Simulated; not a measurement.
# Sb_O in CaO (Fm-3m), charge 0, part 2 of 2

Wanted: the geometry of Sb_O at charge 0 in CaO (Fm-3m), and the states that it brings. We take a cell of 54 host atoms with 1 O taken out and 1 Sb put in.

Plane-wave PAW DFT, r2SCAN; relaxation and single points of a defect supercell.

So far: Set-up; Relaxing the atoms, r2SCAN.

**2. Relaxing the atoms, r2SCAN (continued)**

Level of this step: plane-wave PAW DFT, r2SCAN; relaxation of all atoms of a defect supercell; PAW set soft_1.

The steps of the relaxation:

```csv
step,energy less that of the first step (eV),largest force component (eV/Å)
1,0.0000,7.5262
2,-4.9666,1.8762
3,-5.9726,0.2849
4,-6.0312,0.1003
5,-6.0435,0.0546
6,-6.0102,0.2120
7,-6.0490,0.0281
8,-6.0479,0.0460
9,-6.0500,0.0083
10,-6.0501,0.0106
```

Relaxation steps 6, 8 were tried and not accepted.

The atoms that moved most (Å, from the sites as typed, ahead of the random displacement, the mean shift of all atoms taken out):

```csv
atom,dx,dy,dz,length
Ca35,0.291,-0.018,0.017,0.292
Ca45,-0.290,0.018,-0.017,0.291
Ca33,0.016,-0.288,-0.023,0.289
Ca47,-0.016,0.288,0.024,0.289
Ca29,-0.021,-0.025,-0.280,0.282
Ca51,0.021,0.025,0.280,0.282
O16,0.065,-0.064,0.000,0.092
O40,-0.064,0.064,0.000,0.090
```

The largest force component ends at 0.0106 eV/Å, within the tolerance of 0.02 eV/Å. The energy fell by 6.05 eV, counted from the randomly displaced start.

Neighbours of Sb28 at the end:

```csv
atom,distance (Å)
Ca51,2.678
Ca29,2.678
Ca33,2.686
Ca47,2.686
Ca35,2.688
Ca45,2.688
O32,3.429
O24,3.430
O12,3.437
O44,3.438
O30,3.451
O26,3.451
O34,3.479
O22,3.479
O10,3.480
O46,3.480
```

**3. Levels and charges at this geometry**

The relaxed structure is kept and the sampling changed to a 2×2×2 shifted mesh. This run also reports how far each state near the gap is spread, and the spin density at the nuclei.

The sampling is now a 2×2×2 shifted mesh.

The input, q0_M1.point/input.yaml:

```yaml
crystal:
  checkpoint: "../q0_M1.relax.run"
  host: checkpoint
basis:
  ecutwfc: 500
  xc_grid: 2
hamiltonian:
  xc: r2scan
  pseudopotentials: { kind: paw, paw: { folder: soft_1 } }
kpoints:
  mp_grid: { grid: [2, 2, 2], shift: [0.5, 0.5, 0.5] }
magnetization:
  spin_polarized: true
  initial_magnetization: 1
  spin_locking: { lock_magnetization: hard }
scf:
  occupations: { method: fermi_dirac, width: 0.01 }
  max_iter: 60
output:
  forces: true
  eigenvalues: true
  charged_corrections:
    epsilon: 3.85
    static_epsilon: 16.67
    defect_position: [0.5, 0.5, 0.5]
  eigenstates: { localisation: true }
  populations: true
  efg: {}
checkpoint:
  read: "../q0_M1.relax.run"
  write: "../q0_M1.point.run"
  compress: false
  write_wavefunctions: false
  write_every: 100000
```

Launch:

```console
$ dft run input.yaml --threads 4 --pin off --max-ram 15073MiB --backend cpu --events-out ev --progress --plain --runs-dir out
```

Numbers of over 12 decimals in the logs are rounded to 6 here.

The log of the run:

```text
[...]
crystal.checkpoint: the structure is that of <dir>, a `relax` run, at its step 10: its result, under r2scan at a charge of 0 e; 54 atoms read, 0 with a starting moment; crystal.structure_sha256 for this input is
Sb: output.efg is read without spin–orbit coupling, which moves field gradients at and beside such atoms by some per cent and up to a factor of two; PAW files take it under magnetization.noncollinear and magnetization.spin_orbit
[...]
Crystal: 54 atoms, lattice volume = 744.345 Å³
Basis set: ecut = 500 eV, 18883 PW (Γ), exchange–correlation on 150×150×150 points (8 copies of the dense FFT grid, shifted against one another)
Bands: 275, of which v1, the nominal top of the filled ones, is band 221 counted from 1 (220 counted from 0)
Symmetry: 1 space group operations
[...]
k-points: 4 of 8 (time reversal used)
[...]
Stability of the state it starts from, as read at its close in the collinear treatment: not read, because the mixer in use, unlike msr1, does not test its closes by its own steps (another_mixer); its run was given moments
Starting moments: Σ|m| = 1 μB on 54 of 54 sites; this step starts from the density that it was given
[...]
SCF iter  16: F=-70562.250657 eV  HF=-70562.250657 eV  |F-HF|=2.18e-10  |Δ(HF+E_count)|=   6.58e-9  Δρ=4.91e-7 (↑1.88e-7 ↓4.91e-7)  dr2=3.31e-9  dr2_τ=2.09e-11  dr2_m=3.45e-10  M=1.000 μB ∫|m|=1.178 μB  ethr=1.26e-12  ⟨swp⟩=4.0  Hψ=6182  notcnv=0
SCF 1 converged in 16 iterations: F = -70562.250657 eV  dr2 = 3.31e-9
[...]
this state was not tested for a lower state beside it, because the mixer in use, unlike msr1, does not test its closes by its own steps (another_mixer; see scf.mixing.algorithm and scf.lower_state_search)
SCF converged after 16 iterations
Magnetization: 1.0000 μB (221.0000 up, 220.0000 down)
Absolute magnetization: 1.1846 μB (∫|ρ↑−ρ↓|, with the PAW one-centre terms)
[...]
Per-site moments (μB) at R_I (Å): [(0.00077793, 0.955133), (8.104518035657557e-5, 0.985249), (-0.000157718, 0.959011), [... 51 left out ...]
Free energy (F): -70562.250657 eV
[...]
Internal energy: -70562.250657 eV  (E = F + TS)
E sigma→0 (E₀):  -70562.250657 eV
Fermi energy:    9.862891 (↑ 10.840955, ↓ 9.862891) eV
[...]
--- Forces (eV/Å), atoms counted from 1 ---
  atom   1  Ca    -0.00162368     0.00033393    -0.00372358
  atom   2  O      0.00144507     0.00084081    -0.00540548
  [... 21 atoms left out ...]
  atom  24  O     -0.00309857     0.00663618     0.00601832
  [... 3 atoms left out ...]
  atom  28  Sb    -0.00076242     0.00086576    -0.00102162
  atom  29  Ca     0.01294529     0.01945969    -0.03659985
  [... 2 atoms left out ...]
  atom  32  O      0.00185686    -0.00528984    -0.00427245
  atom  33  Ca     0.00184456    -0.00703155     0.01323611
  [... 1 atom left out ...]
  atom  35  Ca     0.00538915     0.00445854     0.00087156
  [... 8 atoms left out ...]
  atom  44  O     -0.00131695     0.00673213    -0.01426281
  atom  45  Ca    -0.00341114    -0.00448859     0.00150913
  [... 1 atom left out ...]
  atom  47  Ca     0.00076820     0.00451686    -0.01225062
  [... 3 atoms left out ...]
  atom  51  Ca    -0.01175672    -0.01878895     0.04513821
  [... 3 atoms left out ...]
  max |Σ_I F_I| component: 2.84e-2 eV/Å
--- PAW observables at the nuclei: V_zz in 10²¹ V/m², potentials from the cell's mean, atoms counted from 1 ---
  [... 46 lines on atoms farther from the defect left out ...]
  atom  24  O  V_zz =    +0.522715   η = 0.8113   by run symmetry: allowed
            electrostatic potential = -625.201723 V   contact ρ = 2155.334355 e/Å³   contact ρ_s (e/Å³): all electrons +0.124831, valence +0.174331
  [... 6 lines on atoms farther from the defect left out ...]
  atom  28  Sb V_zz =   +76.294139   η = 0.0080   by run symmetry: allowed
[...]
atom  29  Ca V_zz =    -4.154464   η = 0.0519   by run symmetry: allowed
[...]
atom  32  O  V_zz =    +0.520457   η = 0.8171   by run symmetry: allowed
[...]
atom  33  Ca V_zz =    -4.610270   η = 0.0525   by run symmetry: allowed
[...]
atom  35  Ca V_zz =    -4.886895   η = 0.0473   by run symmetry: allowed
[...]
atom  44  O  V_zz =    +0.578766   η = 0.5406   by run symmetry: allowed
[...]
atom  45  Ca V_zz =    -4.879765   η = 0.0475   by run symmetry: allowed
[...]
atom  47  Ca V_zz =    -4.615986   η = 0.0501   by run symmetry: allowed
[...]
atom  51  Ca V_zz =    -4.148991   η = 0.0517   by run symmetry: allowed
[...]
--- Band table (eV; the first three rows and the last of 8) ---
[...]
[... further k-points left out ...]
--- Löwdin populations: 54 sites ---
  site symbol       q [e]    m [muB]
     0     Ca      8.3218     0.0002
     1      O      7.3654     0.0001
  [... 21 atoms left out ...]
    23      O      7.3515     0.0283
  [... 3 atoms left out ...]
    27     Sb     16.3970     0.7790
    28     Ca      8.3292     0.0054
  [... 2 atoms left out ...]
    31      O      7.3515     0.0284
    32     Ca      8.3311     0.0031
  [... 1 atom left out ...]
    34     Ca      8.3320     0.0019
  [... 8 atoms left out ...]
    43      O      7.3530     0.0248
    44     Ca      8.3320     0.0019
  [... 1 atom left out ...]
    46     Ca      8.3311     0.0031
  [... 3 atoms left out ...]
    50     Ca      8.3293     0.0054
  [... 3 atoms left out ...]
  spilling = 0.018446 (of n_electrons = 441.000000)
```

It took 4.6 min on 4 threads of Arm Neoverse V2, shared host; peak memory 5.5 GiB; 18 min of CPU time.

Reading the cycles: dr2 is the Hartree energy of the density residual (eV), the measure of convergence; HF is the Harris–Foulkes estimate of the energy, which meets the free energy F at convergence.

Under r2SCAN at a 2×2×2 shifted mesh the largest force component on this structure is 0.05 eV/Å.

From eigenstates.tsv, first k-point; energies on the run's zero. The participation number counts the atoms that a state is spread over, of 54; bands count from 0.

```csv
spin,band,energy (eV),occupation,participation,largest share on,share
down,214,7.431,1.00,21.2,O4,0.08
down,215,7.545,1.00,22.3,O52,0.07
down,216,7.659,1.00,21.5,O4,0.07
down,217,7.661,1.00,21.3,O20,0.07
down,218,9.590,1.00,3.9,Sb28,0.49
down,219,9.678,1.00,3.9,Sb28,0.49
down,220,10.207,0.00,3.8,Sb28,0.50
down,221,12.379,0.00,44.8,Ca35,0.03
down,222,12.393,0.00,44.6,Ca29,0.04
down,223,12.544,0.00,45.3,Ca33,0.03
down,224,12.848,0.00,43.2,Ca29,0.04
up,215,7.538,1.00,21.9,O52,0.07
up,216,7.642,1.00,20.4,O8,0.07
up,217,7.652,1.00,21.3,O4,0.07
up,218,8.901,1.00,4.7,Sb28,0.44
up,219,9.431,1.00,3.9,Sb28,0.49
up,220,9.510,1.00,4.0,Sb28,0.48
up,221,12.370,0.00,45.2,Ca29,0.04
up,222,12.371,0.00,45.1,Ca33,0.04
up,223,12.531,0.00,44.9,Ca29,0.03
up,224,12.822,0.00,43.3,Ca33,0.04
up,225,12.832,0.00,43.2,Ca29,0.04
```

Under r2SCAN at the first k-point of a 2×2×2 shifted mesh, the highest filled state is spin down, spread over 4 of 54 atoms, and the lowest empty one, 0.53 eV above it, is spin down, spread over 4 of 54 atoms.

Löwdin populations of the atoms near the centre, and their excess over far atoms of the same element, which can also hold differences between inequivalent host sites (the log counts sites from 0):

```csv
atom,distance from the centre (Å),electrons,excess
Sb28,0.00,16.397,-
Ca51,2.67,8.329,-0.003
Ca29,2.68,8.329,-0.003
Ca33,2.68,8.331,-0.001
Ca35,2.69,8.332,0.000
Ca47,2.69,8.331,-0.001
Ca45,2.69,8.332,0.000
O32,3.42,7.351,-0.018
```

The largest moments in the atoms' spheres: Sb28 0.30, O32 0.03, O24 0.03, O12 0.03, O44 0.03, O30 0.02 μB.

Isotropic hyperfine couplings from the contact spin densities (Fermi contact term with core polarisation, no dipolar part), the largest:

```csv
atom,isotope,distance from the centre (Å),contact spin density (e/Å³),A (MHz)
Sb28,121Sb,0.00,-1.44,-229.3
Ca51,43Ca,2.67,0.325,-14.5
Ca29,43Ca,2.68,0.325,-14.5
O32,17O,3.42,0.125,-11.2
O24,17O,3.43,0.125,-11.2
O12,17O,3.44,0.107,-9.6
O44,17O,3.44,0.107,-9.6
Ca33,43Ca,2.68,0.195,-8.7
Ca47,43Ca,2.69,0.195,-8.7
O30,17O,3.45,0.0841,-7.6
```

From the caveats of place-levels on the r2SCAN run of this state at a 2×2×2 shifted mesh, each cut to its opening words:

- charge 0 (1 μB): its alignment with the host at atomic sites is doubtful: the cell is too small to show whether the defect's potential has decayed: take a larger one
- charge 0 (1 μB): flagged: stability check not made

**4. Outcome**

| Property | Result |
| --- | --- |
| charge | 0 |
| total moment | 1.00 μB, locked in the input |
| energy gained in the first finished relaxation of this state as set up | 6.05 eV, from the randomly displaced start |
| largest displacement from the ideal sites | 0.29 Å |
| neighbours of Sb28 | Ca 2.68, Ca 2.68, Ca 2.69, Ca 2.69, Ca 2.69, Ca 2.69 Å |
| move of Sb28 off its site | 0.00 Å |
| highest filled state at the first k-point | spin down, spread over 4 of 54 atoms |
| lowest empty state at the first k-point | 0.53 eV above it, spin down, spread over 4 of 54 atoms |
| largest contact hyperfine coupling | -229 MHz (121Sb, Sb28) |

What this shows: At charge 0 the cell relaxes by 6.05 eV from its start (a figure that depends in part on that start) in its first finished relaxation; after the last one (r2SCAN) atoms stand up to 0.29 Å from the ideal sites; at the first k-point the highest filled state is spread over 4 of 54 atoms and the lowest empty one lies 0.53 eV above it. place-levels (r2SCAN) holds charge 0 at 1 μB, and puts (+1/0) at 1.61 eV and (0/−1) at 2.26 eV above the valence top, with a gap of 4.20 eV. The energy fell by 6.050 eV from the randomly displaced start; against the sites as typed, Ca35 ends farthest off, by 0.29 Å, once the mean shift is taken out. Limits: r2SCAN makes the gap too small and tends to spread out bound carriers; spin–orbit coupling, which can matter with heavy atoms, is left out.

[Logs are printed without paths, hosts, clocks, repeated set-up lines and the standing remarks that a program may print on its own settings, such as how far it seeks lower states.]

[Hosts, paths, dates, database ids (printed as entryN), source tags and the programs' standing remarks are cut or masked in the printed files.]

[A defect's name tells the site on which it was built; relaxed atoms can leave that site.]

[For some hosts the program warned that the k-mesh of the response run may be too coarse for force constants and the static dielectric constant; such warnings are not shown here.]
